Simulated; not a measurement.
# Ta_i (6-fold void) (+2) in a 40-atom cell of KTaO3 (Pm-3m), part 2 of 2

Wanted: the geometry of Ta_i (6-fold void) at charge +2 in KTaO3 (Pm-3m), and the states that it brings. We take a cell of 40 host atoms with 1 Ta put in.

Plane-wave PAW DFT, LDA, PBEsol and r2SCAN; relaxation and single points of a defect supercell at fixed charge in a uniform background.

So far: Starting point; Geometry, LDA.

## Step 3: Single point on the relaxed structure

Level of this step: plane-wave PAW DFT, LDA; single point of a charged defect supercell on the structure relaxed with LDA.

The relaxed structure is kept and the sampling changed to a 2×2×2 shifted mesh. This run also reports how far each state near the gap is spread, and the spin density at the nuclei.

The sampling is now a 2×2×2 shifted mesh.

qp2_M1.point/input.yaml reads:

```yaml
crystal:
  checkpoint: "../qp2_M1.relax.run"
  host: checkpoint
total_charge: 2
basis:
  ecutwfc: 420
  xc_grid: 2
hamiltonian:
  xc: lda
kpoints:
  mp_grid: { grid: [2, 2, 2], shift: [0.5, 0.5, 0.5] }
magnetization:
  spin_polarized: true
  initial_magnetization: 1
  spin_locking: { lock_magnetization: hard }
scf:
  occupations: { method: fermi_dirac, width: 0.01 }
  max_iter: 100
output:
  forces: true
  eigenvalues: true
  charged_corrections:
    epsilon: 5.45
    static_epsilon: 231.95
    defect_position: [0.25, 0.25, 1.0]
  eigenstates: { localisation: true }
  populations: true
  efg: {}
checkpoint:
  write: "../qp2_M1.point.run"
  compress: false
  write_wavefunctions: false
  write_every: 100000
```

Started as:

```console
dft run input.yaml --threads 4 --pin off --max-ram 6594MiB --backend cpu --events-out ev --progress --plain --runs-dir out
```

Numbers of over 12 decimals in the logs are rounded to 6 here.

The program printed:

```text
[...]
crystal.checkpoint: the structure is that of <dir>, a `relax` run, at its step 27: its result, under lda at a charge of 2 e; 41 atoms read, 1 with a starting moment; this run starts in the magnetic order that was found there; [...]
Ta: output.efg is read without spin–orbit coupling, which moves field gradients at and beside such atoms by some per cent and up to a factor of two; PAW files take it under magnetization.noncollinear and magnetization.spin_orbit
[...]
Crystal: 41 atoms, lattice volume = 493.780 Å³
Basis set: ecut = 420 eV, 9771 PW (Γ), exchange–correlation on 108×108×108 points (8 copies of the dense FFT grid, shifted against one another)
Bands: 207, of which v1, the nominal top of the filled ones, is band 166 counted from 1 (165 counted from 0)
Symmetry: 1 space group operations
[...]
k-points: 4 of 8 (time reversal used)
[...]
Starting moments: Σ|m| = 1 μB on 1 of 41 sites
[...]
SCF iter   1: F=—  HF=-112515.664170 eV  |F-HF|=—  |Δ(HF+E_count)|=         —  Δρ=3.28e-2 (↑3.28e-2 ↓3.24e-2)  dr2=2.42e1  dr2_m=1.20e-1  M=1.000 μB ∫|m|=1.037 μB  β_m=0.30  ethr=3.10e-3  ⟨swp⟩=6.0  Hψ=6894  notcnv=0  defer=108
[...]
SCF iter  13: F=-112509.073800 eV  HF=-112509.073800 eV  |F-HF|=8.60e-9  |Δ(HF+E_count)|=   1.48e-8  Δρ=8.05e-7 (↑8.02e-7 ↓8.05e-7)  dr2=1.13e-8  dr2_m=3.10e-11  M=1.000 μB ∫|m|=1.031 μB  ethr=3.02e-11  ⟨swp⟩=11.5  Hψ=7738  notcnv=0
SCF 1 converged in 13 iterations: F = -112509.073800 eV  dr2 = 1.13e-8
[...]
SCF converged after 13 iterations
Stability checked in part: among states of this total moment the steps that led to this state did not find it unstable. No probe was made; neither looks for a lower state of another moment (fixed_total_moment; see scf.lower_state_search)
Magnetization: 1.0000 μB (166.0000 up, 165.0000 down)
Absolute magnetization: 1.0335 μB (∫|ρ↑−ρ↓|, with the PAW one-centre terms)
[...]
Per-site moments (μB) at R_I (Å): [(0.028095, 0.949733), (0.037153, 0.785944), (0.019945, 0.816980), [... 38 left out ...]
Free energy (F): -112509.073800 eV
[...]
Internal energy: -112509.073785 eV  (E = F + TS)
E sigma→0 (E₀):  -112509.073793 eV
Entropy (-TS):   -0.000015 eV (-0.000 meV/atom)
Fermi energy:    12.453077 (↑ 12.462560, ↓ 12.048977) eV
[...]
--- Forces (eV/Å), atoms counted from 1 ---
  atom   1  K     -0.01061866    -0.00950754    -0.03314239
  atom   2  Ta    -0.09628146    -0.09480729    -0.09328359
  atom   3  O      0.08043872     0.06617194     0.02829979
  atom   4  O      0.01064663     0.01033876     0.01556049
  atom   5  O      0.06616115     0.08054206     0.02904043
  atom   6  K      0.00677647     0.00712974    -0.00020549
  [... 8 atoms left out ...]
  atom  15  O     -0.23187258     0.02758264    -0.02862812
  [... 6 atoms left out ...]
  atom  22  Ta     0.02637111     0.01451039    -0.04027559
  atom  23  O      0.02886387    -0.23093180    -0.02937386
  [... 8 atoms left out ...]
  atom  32  Ta    -0.06104726    -0.06078837    -0.04124242
  [... 8 atoms left out ...]
  atom  41  Ta     0.12326669     0.12103415     0.12378256
  max |Σ_I F_I| component: 9.01e-6 eV/Å
--- PAW observables at the nuclei: V_zz in 10²¹ V/m², potentials from the cell's mean, atoms counted from 1 ---
  atom   1  K  V_zz =   +10.106790   η = 0.1273   by run symmetry: allowed
            electrostatic potential = -2073.100931 V   contact ρ = 34519.573798 e/Å³   contact ρ_s (e/Å³): all electrons +0.595646, valence +0.610964
  [... 2 lines on atoms farther from the defect left out ...]
  atom   3  O  V_zz =    -2.415977   η = 0.8885   by run symmetry: allowed
[...]
atom   4  O  V_zz =    +4.236272   η = 0.6566   by run symmetry: allowed
[...]
atom   5  O  V_zz =    -2.413625   η = 0.8925   by run symmetry: allowed
[...]
atom   6  K  V_zz =    +3.820548   η = 0.1681   by run symmetry: allowed
[...]
atom  15  O  V_zz =    +3.117607   η = 0.7278   by run symmetry: allowed
[...]
atom  22  Ta V_zz =    +8.153064   η = 0.6961   by run symmetry: allowed
[...]
atom  23  O  V_zz =    +3.106250   η = 0.7275   by run symmetry: allowed
[...]
atom  32  Ta V_zz =   +14.839204   η = 0.2978   by run symmetry: allowed
[...]
atom  41  Ta V_zz =   +56.746680   η = 0.8673   by run symmetry: allowed
[...]
--- Charged-cell corrections in eV (Makov–Payne, q = +2.000 e, ε = 5.450 of the electrons, 231.950 with the ions) ---
[...]
E_corr1          = +1.896905  (monopole, q²α_M/2εL)
  F Makov-Payne    = n/a  (the rows are of the electrons' constant alone; dft place-levels tells what screens the charge)
[...]
--- Band table (eV; the first three rows and the last of 8) ---
[...]
[... further k-points left out ...]
--- Löwdin populations: 41 sites ---
  site symbol       q [e]    m [muB]
     0      K      8.1076     0.0162
     1     Ta     11.6211     0.1072
     2      O      6.6156     0.0223
     3      O      6.6985     0.0065
     4      O      6.6158     0.0222
     5      K      8.1750     0.0064
  [... 8 atoms left out ...]
    14      O      6.6847     0.0015
  [... 6 atoms left out ...]
    21     Ta     11.4425     0.0625
    22      O      6.6848     0.0014
  [... 8 atoms left out ...]
    31     Ta     11.3804     0.0441
  [... 8 atoms left out ...]
    40     Ta     11.8928     0.4066
  spilling = 0.005169 (of n_electrons = 331.000000)
```

The job ended after 73 s (4 threads of Intel Xeon Platinum 8488C (Sapphire Rapids), shared host; peak memory 2.4 GiB).

Under LDA at a 2×2×2 shifted mesh the largest force component on this structure is 0.23 eV/Å, so it isn't at rest in these settings.

From eigenstates.tsv, first k-point; energies on the run's zero. The participation number counts the atoms that a state is spread over, of 41; bands count from 0.

| spin | band | energy (eV) | occupation | participation | largest share on | share |
| --- | --- | --- | --- | --- | --- | --- |
| down | 159 | 9.058 | 1.00 | 11.3 | O8 | 0.14 |
| down | 160 | 9.185 | 1.00 | 14.9 | O10 | 0.11 |
| down | 161 | 9.208 | 1.00 | 13.3 | O34 | 0.12 |
| down | 162 | 9.258 | 1.00 | 18.1 | O34 | 0.09 |
| down | 163 | 9.370 | 1.00 | 13.3 | O18 | 0.12 |
| down | 164 | 11.523 | 1.00 | 7.2 | Ta41 | 0.27 |
| down | 165 | 12.566 | 0.00 | 19.8 | Ta41 | 0.12 |
| down | 166 | 12.674 | 0.00 | 17.9 | Ta37 | 0.13 |
| down | 167 | 12.676 | 0.00 | 16.3 | Ta32 | 0.14 |
| down | 168 | 12.805 | 0.00 | 15.7 | Ta37 | 0.13 |
| down | 169 | 12.844 | 0.00 | 14.7 | Ta7 | 0.16 |
| up | 160 | 9.172 | 1.00 | 14.6 | O10 | 0.11 |
| up | 161 | 9.205 | 1.00 | 13.3 | O34 | 0.12 |
| up | 162 | 9.254 | 1.00 | 17.8 | O34 | 0.09 |
| up | 163 | 9.367 | 1.00 | 13.4 | O18 | 0.12 |
| up | 164 | 11.443 | 1.00 | 7.1 | Ta41 | 0.28 |
| up | 165 | 12.358 | 1.00 | 8.8 | Ta41 | 0.30 |
| up | 166 | 12.633 | 0.00 | 14.5 | Ta37 | 0.17 |
| up | 167 | 12.649 | 0.00 | 16.9 | Ta32 | 0.13 |
| up | 168 | 12.772 | 0.00 | 16.2 | Ta37 | 0.12 |
| up | 169 | 12.809 | 0.00 | 14.9 | Ta7 | 0.16 |
| up | 170 | 12.973 | 0.00 | 13.7 | Ta41 | 0.17 |

Under LDA at the first k-point of a 2×2×2 shifted mesh, the highest filled state is spin up, spread over 9 of 41 atoms, and the lowest empty one, 0.21 eV above it, is spin down, spread over 20 of 41 atoms.

Löwdin populations of the atoms near the centre, and their excess over far atoms of the same element, which can also hold differences between inequivalent host sites (the log counts sites from 0):

| atom | distance from the centre (Å) | electrons | excess |
| --- | --- | --- | --- |
| Ta41 | 0.75 | 11.893 | 0.506 |
| O23 | 1.67 | 6.685 | -0.015 |
| O15 | 1.67 | 6.685 | -0.016 |
| O5 | 2.17 | 6.616 | -0.084 |
| O3 | 2.18 | 6.616 | -0.085 |
| K6 | 2.24 | 8.175 | -0.024 |
| K1 | 2.77 | 8.108 | -0.092 |
| Ta32 | 2.77 | 11.380 | -0.007 |

The largest moments in the atoms' spheres: Ta41 0.16, Ta2 0.04, K1 0.03, Ta7 0.03, Ta22 0.02, Ta12 0.02 μB.

Isotropic hyperfine couplings from the contact spin densities (Fermi contact term with core polarisation, no dipolar part), the largest:

| atom | isotope | distance from the centre (Å) | contact spin density (e/Å³) | A (MHz) |
| --- | --- | --- | --- | --- |
| Ta41 | 181Ta | 0.75 | 9.31 | 747.6 |
| Ta2 | 181Ta | 2.94 | -0.395 | -31.8 |
| K1 | 39K | 2.77 | 0.596 | 18.4 |
| Ta22 | 181Ta | 2.90 | -0.180 | -14.5 |
| Ta7 | 181Ta | 4.70 | -0.180 | -14.5 |
| Ta12 | 181Ta | 2.90 | -0.180 | -14.4 |
| K6 | 39K | 2.24 | 0.414 | 12.8 |
| Ta27 | 181Ta | 4.86 | -0.148 | -11.9 |
| Ta17 | 181Ta | 4.86 | -0.147 | -11.8 |
| Ta32 | 181Ta | 2.77 | -0.0991 | -8.0 |

## Step 4: Levels and charges at this geometry, PBEsol

PBEsol on the same structure is run to see how far the result rests on the functional, though not on the errors that semilocal functionals share; the sampling changes too, to one point at (¼, ¼, ¼), so differences hold both changes. This run also reports how far each state near the gap is spread, and the spin density at the nuclei.

The sampling is now one point at (¼, ¼, ¼).

qp2_M1.pbesol/input.yaml, as its differences from qp2_M1.point/input.yaml of step 3:

```diff
@@ -8,5 +8,5 @@
 hamiltonian:
-  xc: lda
+  xc: pbesol
 kpoints:
-  mp_grid: { grid: [2, 2, 2], shift: [0.5, 0.5, 0.5] }
+  mp_grid: { grid: [1, 1, 1], shift: [0.25, 0.25, 0.25] }
 magnetization:
@@ -29,3 +29,4 @@
 checkpoint:
-  write: "../qp2_M1.point.run"
+  read: "../qp2_M1.relax.run"
+  write: "../qp2_M1.pbesol.run"
   compress: false
```

The program printed:

```text
[...]
Warning: checkpoint.read: hamiltonian.xc differs: saved lda, current pbesol; the SCF iterates under this deck's functional from the saved state
[...]
Crystal: 41 atoms, lattice volume = 493.780 Å³
Basis set: ecut = 420 eV, 9771 PW (Γ), exchange–correlation on 108×108×108 points (8 copies of the dense FFT grid, shifted against one another)
Bands: 207, of which v1, the nominal top of the filled ones, is band 166 counted from 1 (165 counted from 0)
Symmetry: 1 space group operations
[...]
k-points: 1
[...]
Starting moments: Σ|m| = 1 μB on 41 of 41 sites; this step starts from the density that it was given
[...]
SCF iter  10: F=-113912.854248 eV  HF=-113912.854248 eV  |F-HF|=3.58e-9  |Δ(HF+E_count)|=   6.48e-9  Δρ=5.82e-7 (↑5.82e-7 ↓5.09e-7)  dr2=6.27e-9  dr2_m=1.04e-10  M=1.000 μB ∫|m|=1.071 μB  ethr=7.14e-12  ⟨swp⟩=3.0  Hψ=900  notcnv=0
[...]
atom  32  Ta V_zz =   +15.237664   η = 0.3157   by run symmetry: allowed
[...]
atom  41  Ta V_zz =   +54.491335   η = 0.8773   by run symmetry: allowed
[...]
E_corr1          = +1.896905  (monopole, q²α_M/2εL)
[...]
--- Band table (eV) ---
[...]
--- Löwdin populations: 41 sites ---
  site symbol       q [e]    m [muB]
     0      K      8.1062     0.0169
     1     Ta     11.5958     0.0977
     2      O      6.6249     0.0226
     3      O      6.7110     0.0038
     4      O      6.6250     0.0226
     5      K      8.1733     0.0070
  [... 8 atoms left out ...]
    14      O      6.6964     0.0056
  [... 6 atoms left out ...]
    21     Ta     11.4172     0.0520
    22      O      6.6965     0.0054
  [... 8 atoms left out ...]
    31     Ta     11.3517     0.0346
  [... 8 atoms left out ...]
    40     Ta     11.8872     0.4686
  spilling = 0.005168 (of n_electrons = 331.000000)
[key lines of the parts left out:]
SCF converged after 10 iterations
Magnetization: 1.0000 μB (166.0000 up, 165.0000 down)
Free energy (F): -113912.854248 eV
Fermi energy:    12.756139 (↑ 12.765986, ↓ 12.366500) eV
```

The job ended after 24 s (4 threads; peak memory 1.4 GiB; 84 s of CPU time).

Under PBEsol at one point at (¼, ¼, ¼) the largest force component on this structure is 0.25 eV/Å, so it isn't at rest in these settings.

Under PBEsol at one point at (¼, ¼, ¼), the highest filled state is spin up, spread over 8 of 41 atoms, and the lowest empty one, 0.28 eV above it, is spin down, spread over 20 of 41 atoms.

The largest moments in the atoms' spheres: Ta41 0.18, Ta2 0.03, K1 0.03, Ta7 0.02, K6 0.02, O3 0.02 μB.

Contact couplings A = (2/3) μ0 ge μB gN μN ρs / (2S h), for each element's most abundant magnetic isotope:

| atom | isotope | distance from the centre (Å) | contact spin density (e/Å³) | A (MHz) |
| --- | --- | --- | --- | --- |
| Ta41 | 181Ta | 0.75 | 11.9 | 953.1 |
| Ta2 | 181Ta | 2.94 | -0.369 | -29.7 |
| K1 | 39K | 2.77 | 0.741 | 22.9 |
| Ta7 | 181Ta | 4.70 | -0.234 | -18.8 |
| K6 | 39K | 2.24 | 0.521 | 16.1 |

## Step 5: Levels and charges at this geometry, r2SCAN

r2SCAN on the same structure is run to see how far the result rests on the functional, though not on the errors that semilocal functionals share. This run also reports how far each state near the gap is spread, and the spin density at the nuclei.

qp2_M1.r2scan/input.yaml, as its differences from qp2_M1.pbesol/input.yaml of step 4:

```diff
@@ -5,6 +5,6 @@
 basis:
-  ecutwfc: 420
+  ecutwfc: 500
   xc_grid: 2
 hamiltonian:
-  xc: pbesol
+  xc: r2scan
 kpoints:
@@ -28,5 +28,8 @@
   efg: {}
+  band_densities: [{ bands: [v1, v1] }, { bands: [c1, c1] }]
+  write_density: true
+  write_potential: true
+  volumetric_format: npy
 checkpoint:
-  read: "../qp2_M1.relax.run"
-  write: "../qp2_M1.pbesol.run"
+  write: "../qp2_M1.r2scan.run"
   compress: false
```

The program printed:

```text
[...]
Warning: This run holds its total moment fixed (magnetization.spin_locking.lock_magnetization: hard) and mixes its density by anderson or broyden (scf.mixing.algorithm, typed or taken by auto). [...]
[...]
Crystal: 41 atoms, lattice volume = 493.780 Å³
Basis set: ecut = 500 eV, 12533 PW (Γ), exchange–correlation on 120×120×120 points (8 copies of the dense FFT grid, shifted against one another)
Bands: 207, of which v1, the nominal top of the filled ones, is band 166 counted from 1 (165 counted from 0)
Symmetry: 1 space group operations
[...]
k-points: 1
[...]
Starting moments: Σ|m| = 1 μB on 1 of 41 sites
[...]
E_corr1          = +1.896905  (monopole, q²α_M/2εL)
[...]
--- Band table (eV) ---
[...]
--- Löwdin populations: 41 sites ---
  site symbol       q [e]    m [muB]
     0      K      8.1082     0.0212
     1     Ta     11.4635     0.0540
     2      O      6.6852     0.0248
     3      O      6.7748     0.0029
     4      O      6.6854     0.0248
     5      K      8.1659     0.0082
  [... 8 atoms left out ...]
    14      O      6.7571     0.0053
  [... 6 atoms left out ...]
    21     Ta     11.2659     0.0322
    22      O      6.7572     0.0052
  [... 8 atoms left out ...]
    31     Ta     11.2025     0.0259
  [... 8 atoms left out ...]
    40     Ta     11.8308     0.6245
  spilling = 0.005005 (of n_electrons = 331.000000)
--- Band densities, each state counted as filled ---
  window                                       electrons  max residual (eV)  cut levels
  bands: [v1, v1]                    1.000000 + 1.000000             3.6e-5           0
  bands: [c1, c1]                    1.000000 + 1.000000             3.4e-5           0
[key lines of the parts left out:]
SCF converged after 17 iterations
Magnetization: 1.0000 μB (166.0000 up, 165.0000 down)
Free energy (F): -115556.582872 eV
Fermi energy:    12.889142 (↑ 12.892506, ↓ 12.535779) eV
```

The job ended after 56 s (4 threads; peak memory 1.9 GiB).

Under r2SCAN at one point at (¼, ¼, ¼) the largest force component on this structure is 0.55 eV/Å, so it isn't at rest in these settings.

Under r2SCAN at one point at (¼, ¼, ¼), the highest filled state is spin up, spread over 5 of 41 atoms, and the lowest empty one, 0.48 eV above it, is spin up, spread over 13 of 41 atoms.

The largest moments in the atoms' spheres: Ta41 0.25, K1 0.04, K6 0.03, O3 0.02, O5 0.02, Ta2 0.02 μB.

Contact couplings A = (2/3) μ0 ge μB gN μN ρs / (2S h), for each element's most abundant magnetic isotope:

| atom | isotope | distance from the centre (Å) | contact spin density (e/Å³) | A (MHz) |
| --- | --- | --- | --- | --- |
| Ta41 | 181Ta | 0.75 | 13.9 | 1115.1 |
| Ta2 | 181Ta | 2.94 | -0.442 | -35.5 |
| K1 | 39K | 2.77 | 0.966 | 29.9 |
| K6 | 39K | 2.24 | 0.666 | 20.6 |
| Ta7 | 181Ta | 4.70 | -0.229 | -18.4 |

Spin density in the ac plane at fractional y = 0.250, through the centre, with atoms of K and O and Ta within 0.45 Å of it.

Ten even steps from '0' (0.00 e/Å³) to '9' (0.17 e/Å³), each cell a mean:
```
0014972000000000000002
2014762000000000000003
0002331000000000000001
0000100000000000000000
0000000000000000000000
0000000000000000000000
0000000000000000000000
0000001000000000000000
0000000000000000000000
0000000000000000000000
0000000000000000000000
0000000000000000000000
0000000000000000000000
0000010000000000000000
0000011100000000000000
0000000000000000000000
0002320000000000000000
0014982000000000000000
0003972000000000000000
0012232000000000000000
0036565100000000000001
0001210000000000000013
```
Columns run along a (7.9 Å), rows up along c (7.9 Å). Atoms in or near the plane, at fractional coordinates: K at (0.28, 0.35), O at (0.98, 0.97), K at (0.26, 0.72), O at (0.00, 0.51), K at (0.75, 0.25), O at (0.46, 0.01), K at (0.75, 0.74), O at (0.52, 0.51), Ta at (0.20, 0.06).

## Step 6: What came out

| Quantity | Value |
| --- | --- |
| charge | +2 |
| total moment | 1.00 μB, locked in the input |
| energy gained in the first finished relaxation of this state as set up | 7.34 eV, from the start as set up |
| largest displacement from the places given at the start (LDA) | 0.84 Å |
| neighbours of Ta41 (LDA) | O 1.98, O 1.98, O 2.09, O 2.13, O 2.13, K 2.39 Å |
| highest filled state at the first k-point (LDA, 2×2×2 shifted mesh) | spin up, spread over 9 of 41 atoms |
| lowest empty state at the first k-point (LDA, 2×2×2 shifted mesh) | 0.21 eV above it, spin down, spread over 20 of 41 atoms |
| highest filled state at the first k-point (PBEsol, one point at (¼, ¼, ¼)) | spin up, spread over 8 of 41 atoms |
| lowest empty state at the first k-point (PBEsol, one point at (¼, ¼, ¼)) | 0.28 eV above it, spin down, spread over 20 of 41 atoms |
| highest filled state at the first k-point (r2SCAN, one point at (¼, ¼, ¼)) | spin up, spread over 5 of 41 atoms |
| lowest empty state at the first k-point (r2SCAN, one point at (¼, ¼, ¼)) | 0.48 eV above it, spin up, spread over 13 of 41 atoms |

**Reading.** At charge +2 the cell relaxes by 7.34 eV from its start (a figure that depends in part on that start) in its first finished relaxation; after the last one (LDA) atoms stand up to 0.84 Å from the places given at the start; at the first k-point (LDA, 2×2×2 shifted mesh) the highest filled state is spread over 9 of 41 atoms and the lowest empty one lies 0.21 eV above it. The energy fell by 7.336 eV from the randomly displaced start; against the sites as typed, K1 ends farthest off, by 0.84 Å, once the mean shift is taken out. Ta41 ends 0.75 Å from where it was put, so the defect's name tells the start alone. Under LDA at a 2×2×2 shifted mesh the largest force component on this structure is 0.23 eV/Å, so it isn't at rest in these settings. Under PBEsol at one point at (¼, ¼, ¼) the largest force component on this structure is 0.25 eV/Å, so it isn't at rest in these settings. Limits (LDA results): the images are only 7.9 Å apart; the static dielectric constant is over ten times the electronic one, which points to a soft mode and may be far too large; LDA makes the gap too small and tends to spread out bound carriers; spin–orbit coupling, which can matter with heavy atoms, is left out; force components of up to 0.23 eV/Å remain in a run at the final settings.

[Logs are printed without paths, hosts, clocks, repeated set-up lines and the standing remarks that a program may print on its own settings, such as how far it seeks lower states.]

[Hosts, paths, dates, database ids (printed as entryN), source tags and the programs' standing remarks are cut or masked in the printed files.]

[A defect's name tells the site on which it was built; relaxed atoms can leave that site.]

[For some hosts the program warned that the k-mesh of the response run may be too coarse for force constants and the static dielectric constant; such warnings are not shown here.]
